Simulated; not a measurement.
# V_B-V_O (+1) in a 80-atom cell of GaBO3 (R-3c), part 2 of 2

Wanted: the geometry of V_B-V_O at charge +1 in GaBO3 (R-3c), and the states that it brings. We take a cell of 80 host atoms with 1 B and 1 O taken out.

Plane-wave PAW DFT, PBEsol; relaxation and single points of a defect supercell at fixed charge in a uniform background.

So far: The starting structure; Relaxing the atoms, PBEsol.

**3. Single point**

Level of this step: plane-wave PAW DFT, PBEsol; single point of a charged defect supercell on the structure relaxed with PBEsol.

The relaxed structure is kept and the sampling changed to a 2×2×2 shifted mesh. This run also reports how far each state near the gap is spread, and the spin density at the nuclei.

The sampling is now a 2×2×2 shifted mesh.

Input file qp1_M2.point/input.yaml:

```yaml
crystal:
  checkpoint: "../qp1_M2.relax.run"
  host: checkpoint
total_charge: 1
basis:
  ecutwfc: 420
  xc_grid: 2
hamiltonian:
  xc: pbesol
kpoints:
  mp_grid: { grid: [2, 2, 2], shift: [0.5, 0.5, 0.5] }
magnetization:
  spin_polarized: true
  initial_magnetization: 2
  spin_locking: { lock_magnetization: hard }
scf:
  occupations: { method: fermi_dirac, width: 0.01 }
  max_iter: 60
output:
  forces: true
  eigenvalues: true
  charged_corrections:
    epsilon: [3.9, 3.9, 3.48]
    static_epsilon: [10.39, 10.39, 11.08]
    defect_position: [0.625, 0.549731, 0.200269]
  eigenstates: { localisation: true }
  populations: true
  efg: {}
checkpoint:
  read: "../qp1_M2.relax.run"
  write: "../qp1_M2.point.run"
  compress: false
  write_wavefunctions: false
  write_every: 100000
```

The run is started by

```sh
$ dft run input.yaml --threads 4 --pin off --max-ram 14131MiB --backend cpu --events-out ev --progress --plain --runs-dir out
```

Numbers of over 12 decimals in the logs are rounded to 6 here.

The program printed:

```text
[...]
crystal.checkpoint: the structure is that of <dir>, a `relax` run, at its step 6: its result, under pbesol at a charge of 1 e; 78 atoms read, 0 with a starting moment; crystal.structure_sha256 for this input is
[...]
Crystal: 78 atoms, lattice volume = 688.139 Å³
Basis set: ecut = 420 eV, 13447 PW (Γ), exchange–correlation on 150×150×150 points (8 copies of the dense FFT grid, shifted against one another)
Bands: 346, of which v1, the nominal top of the filled ones, is band 267 counted from 1 (266 counted from 0)
Symmetry: 1 space group operations
[...]
k-points: 4 of 8 (time reversal used)
[...]
Stability of the state it starts from, as read at its close in the collinear treatment: not read negative (Ritz values of 1 − χ₀K, real part plus size of imaginary part, from 0.72 to 0.90, by its mixing steps under no symmetry); [...]
Starting moments: Σ|m| = 2 μB on 78 of 78 sites; this step starts from the density that it was given
[...]
iter 1 solved again at ethr=2.29e-6 eV; its pass at ethr=3.10e-3 eV (dr2=1.22e-2 eV) is discarded
[...]
SCF iter  13: F=-88594.773951 eV  HF=-88594.773951 eV  |F-HF|=3.48e-9  |Δ(HF+E_count)|=   3.81e-9  Δρ=8.13e-7 (↑3.65e-7 ↓8.13e-7)  dr2=7.43e-9  dr2_m=9.10e-10  M=2.000 μB ∫|m|=2.133 μB  ethr=1.87e-11  ⟨swp⟩=5.0  Hψ=7929  notcnv=0
SCF 1 converged in 13 iterations: F = -88594.773951 eV  dr2 = 7.43e-9
[...]
SCF converged after 13 iterations
[...]
Magnetization: 2.0000 μB (268.0000 up, 266.0000 down)
Absolute magnetization: 2.1323 μB (∫|ρ↑−ρ↓|, with the PAW one-centre terms)
[...]
Per-site moments (μB) at R_I (Å): [(0.000105247, 0.816731), (-3.717278642573798e-5, 0.805853), (-0.000327689, 0.568522), [... 75 left out ...]
Free energy (F): -88594.773951 eV
[...]
Internal energy: -88594.767112 eV  (E = F + TS)
E sigma→0 (E₀):  -88594.770531 eV
Entropy (-TS):   -0.006839 eV (-0.088 meV/atom)
Fermi energy:    7.710170 (↑ 9.222827, ↓ 7.710170) eV
[...]
--- Forces (eV/Å), atoms counted from 1 ---
  atom   1  Ga     0.02010962    -0.00969737    -0.00237622
  atom   2  Ga    -0.01660360     0.01935348    -0.01302123
  [... 22 atoms left out ...]
  atom  25  O     -0.04335638     0.18189634    -0.04009113
  [... 1 atom left out ...]
  atom  27  O     -0.05758977    -0.08319735    -0.01459476
  atom  28  O      0.01631241    -0.03491390     0.01734771
  [... 12 atoms left out ...]
  atom  41  Ga    -0.01897782     0.01616942     0.00352364
  [... 3 atoms left out ...]
  atom  45  O      0.09529127     0.01232483     0.01758764
  [... 2 atoms left out ...]
  atom  48  O      0.03722369     0.00972423    -0.03712820
  [... 17 atoms left out ...]
  atom  66  O      0.01691330    -0.03146281    -0.01764565
  [... 1 atom left out ...]
  atom  68  O     -0.02956862    -0.02693393     0.02623371
  [... 1 atom left out ...]
  atom  70  Ga    -0.00145948     0.02764934    -0.00637395
  [... 4 atoms left out ...]
  atom  75  O     -0.14029094     0.11831338     0.03775320
  [... 3 atoms left out ...]
  max |Σ_I F_I| component: 1.87e-5 eV/Å
--- PAW observables at the nuclei: V_zz in 10²¹ V/m², potentials from the cell's mean, atoms counted from 1 ---
  [... 48 lines on atoms farther from the defect left out ...]
  atom  25  O  V_zz =    +6.217569   η = 0.3024   by run symmetry: allowed
            electrostatic potential = -623.171173 V   contact ρ = 2147.660692 e/Å³   contact ρ_s (e/Å³): all electrons +0.676783, valence +1.905010
  [... 2 lines on atoms farther from the defect left out ...]
  atom  27  O  V_zz =    -9.759926   η = 0.1614   by run symmetry: allowed
[...]
atom  28  O  V_zz =    -8.724392   η = 0.1257   by run symmetry: allowed
[...]
atom  41  Ga V_zz =    +5.232735   η = 0.2279   by run symmetry: allowed
[...]
atom  45  O  V_zz =    -9.738329   η = 0.1674   by run symmetry: allowed
[...]
atom  48  O  V_zz =    -7.904312   η = 0.2798   by run symmetry: allowed
[...]
atom  66  O  V_zz =    -8.716856   η = 0.1260   by run symmetry: allowed
[...]
atom  68  O  V_zz =    -7.694011   η = 0.2913   by run symmetry: allowed
[...]
atom  70  Ga V_zz =    +5.205344   η = 0.2233   by run symmetry: allowed
[...]
atom  75  O  V_zz =    +6.843176   η = 0.3639   by run symmetry: allowed
[...]
F Makov-Payne    = n/a  (the rows are of the electrons' constant alone; dft place-levels tells what screens the charge)
[...]
--- Band table (eV; the first three rows and the last of 8) ---
[...]
[... further k-points left out ...]
--- Löwdin populations: 78 sites ---
  site symbol       q [e]    m [muB]
     0     Ga     11.9588    -0.0004
     1     Ga     11.9592    -0.0007
  [... 22 atoms left out ...]
    24      O      6.3630     0.8280
  [... 1 atom left out ...]
    26      O      6.4802     0.0148
    27      O      6.4757     0.0003
  [... 12 atoms left out ...]
    40     Ga     11.9236    -0.0028
  [... 3 atoms left out ...]
    44      O      6.4800     0.0148
  [... 2 atoms left out ...]
    47      O      6.4550     0.0520
  [... 17 atoms left out ...]
    65      O      6.4756     0.0003
  [... 1 atom left out ...]
    67      O      6.4536     0.0577
  [... 1 atom left out ...]
    69     Ga     11.9239    -0.0029
  [... 4 atoms left out ...]
    74      O      6.3705     0.8095
  [... 3 atoms left out ...]
  spilling = 0.004386 (of n_electrons = 534.000000)
```

It took 3.9 min on 4 threads of Arm Neoverse V1, shared host; peak memory 4.9 GiB; 15 min of CPU time.

Under PBEsol at a 2×2×2 shifted mesh the largest force component on this structure is 0.18 eV/Å, so it isn't at rest in these settings.

From eigenstates.tsv, first k-point; energies on the run's zero. The participation number counts the atoms that a state is spread over, of 78; bands count from 0.

```csv
spin,band,energy (eV),occupation,participation,largest share on,share
down,260,7.175,1.00,29.8,O7,0.09
down,261,7.210,1.00,30.3,O64,0.06
down,262,7.224,1.00,33.8,O19,0.06
down,263,7.236,1.00,33.2,O57,0.06
down,264,7.266,1.00,30.2,O40,0.07
down,265,7.667,0.99,4.6,O75,0.35
down,266,7.722,0.23,4.5,O25,0.35
down,267,8.372,0.00,3.2,O75,0.40
down,268,11.199,0.00,29.6,Ga41,0.11
down,269,11.957,0.00,52.5,Ga41,0.04
down,270,12.633,0.00,24.5,Ga41,0.12
up,262,7.164,1.00,37.2,O26,0.05
up,263,7.166,1.00,22.5,O7,0.12
up,264,7.202,1.00,38.3,O64,0.05
up,265,7.223,1.00,22.5,O74,0.10
up,266,7.245,1.00,28.7,O76,0.07
up,267,7.263,1.00,32.7,O40,0.05
up,268,11.181,0.00,30.3,Ga41,0.10
up,269,11.945,0.00,52.5,Ga41,0.05
up,270,12.610,0.00,26.1,Ga41,0.12
up,271,12.766,0.00,25.0,Ga70,0.12
up,272,13.126,0.00,32.7,Ga61,0.08
```

Valence electrons by atom (Löwdin), nearest atoms first, with the excess over far atoms of the same element, which can also hold differences between inequivalent host sites (the log counts sites from 0):

```
atom  distance from the centre (Å)  electrons  excess
 O25                          1.85      6.363  -0.117
 O75                          1.86      6.371  -0.109
Ga41                          2.62     11.924  -0.036
Ga70                          2.62     11.924  -0.036
 O28                          2.62      6.476  -0.004
 O66                          2.63      6.476  -0.004
 O68                          2.72      6.454  -0.026
 O48                          2.72      6.455  -0.025
```

The largest moments in the atoms' spheres: O25 0.70, O75 0.68, O68 0.04, O48 0.03, O78 0.03, O67 0.03 μB.

Contact couplings A = (2/3) μ0 ge μB gN μN ρs / (2S h), for each element's most abundant magnetic isotope:

```
atom  isotope  distance from the centre (Å)  contact spin density (e/Å³)  A (MHz)
Ga42     69Ga                          3.46                       -0.634    -50.6
Ga69     69Ga                          3.46                       -0.630    -50.2
Ga22     69Ga                          2.94                       -0.483    -38.5
Ga21     69Ga                          2.94                       -0.478    -38.1
 O25      17O                          1.85                        0.677    -30.4
 O75      17O                          1.86                        0.665    -29.9
Ga70     69Ga                          2.62                      -0.0630     -5.0
Ga41     69Ga                          2.62                      -0.0594     -4.7
Ga61     69Ga                          3.58                      -0.0516     -4.1
Ga60     69Ga                          3.59                      -0.0512     -4.1
```

From the caveats of place-levels on the PBEsol run of this state at a 2×2×2 shifted mesh, each cut to its opening words:

- charge +1 (2 μB): it parts from the run at its places by a charge that spreads by about 1.6 Å along one vector (1.3 Å or more is wide), by its potential at epsilon [3.9, 3.9, [...]
- charge +1 (2 μB): its displacements don't fall off away from the defect: farther atoms stand 0.046 Å off the host's places

**4. What came out**

| Quantity | Value |
| --- | --- |
| charge | +1 |
| total moment | 2.00 μB, locked in the input |
| energy over the lowest state of this charge, uncorrected | 0.89 eV |
| energy gained in the first finished relaxation of this state as set up | 3.00 eV, from the randomly displaced start |
| largest displacement from the ideal sites | 0.25 Å |
| atoms nearest to the centre | O 1.85, O 1.86, Ga 2.62, Ga 2.62, O 2.62, O 2.63 Å |
| correction by place-levels, image charge and alignment (PBEsol) | -0.16 eV |
| states at the filling edge | filled in part |
| largest moment in an atom's sphere | 0.70 μB on O25; 1 other comes within a tenth of that |

At charge +1 the cell relaxes by 3.00 eV from its start (a figure that depends in part on that start) in its first finished relaxation; after the last one (PBEsol) atoms stand up to 0.25 Å from the ideal sites. place-levels (PBEsol) holds charge +1 at 0 μB (lowest) and 2 μB (0.90 eV over the lowest), and puts (+1/0) at 1.29 eV above the valence top, with a gap of 4.17 eV. Another run of this charge, with another spin or start, lies 0.89 eV lower under PBEsol at a 2×2×2 shifted mesh, so this is not the ground state. The energy fell by 2.999 eV from the randomly displaced start; against the sites as typed, Ga70 ends farthest off, by 0.25 Å, once the mean shift is taken out. Under PBEsol at a 2×2×2 shifted mesh, some levels at the filling edge are filled in part, under a smearing of 0.01 eV. Limits: PBEsol makes the gap too small and tends to spread out bound carriers; force components of up to 0.18 eV/Å remain in a run at the final settings.

[Logs are printed without paths, hosts, clocks, repeated set-up lines and the standing remarks that a program may print on its own settings, such as how far it seeks lower states.]

[Hosts, paths, dates, database ids (printed as entryN), source tags and the programs' standing remarks are cut or masked in the printed files.]

[A defect's name tells the site on which it was built; relaxed atoms can leave that site.]

[For some hosts the program warned that the k-mesh of the response run may be too coarse for force constants and the static dielectric constant; such warnings are not shown here.]
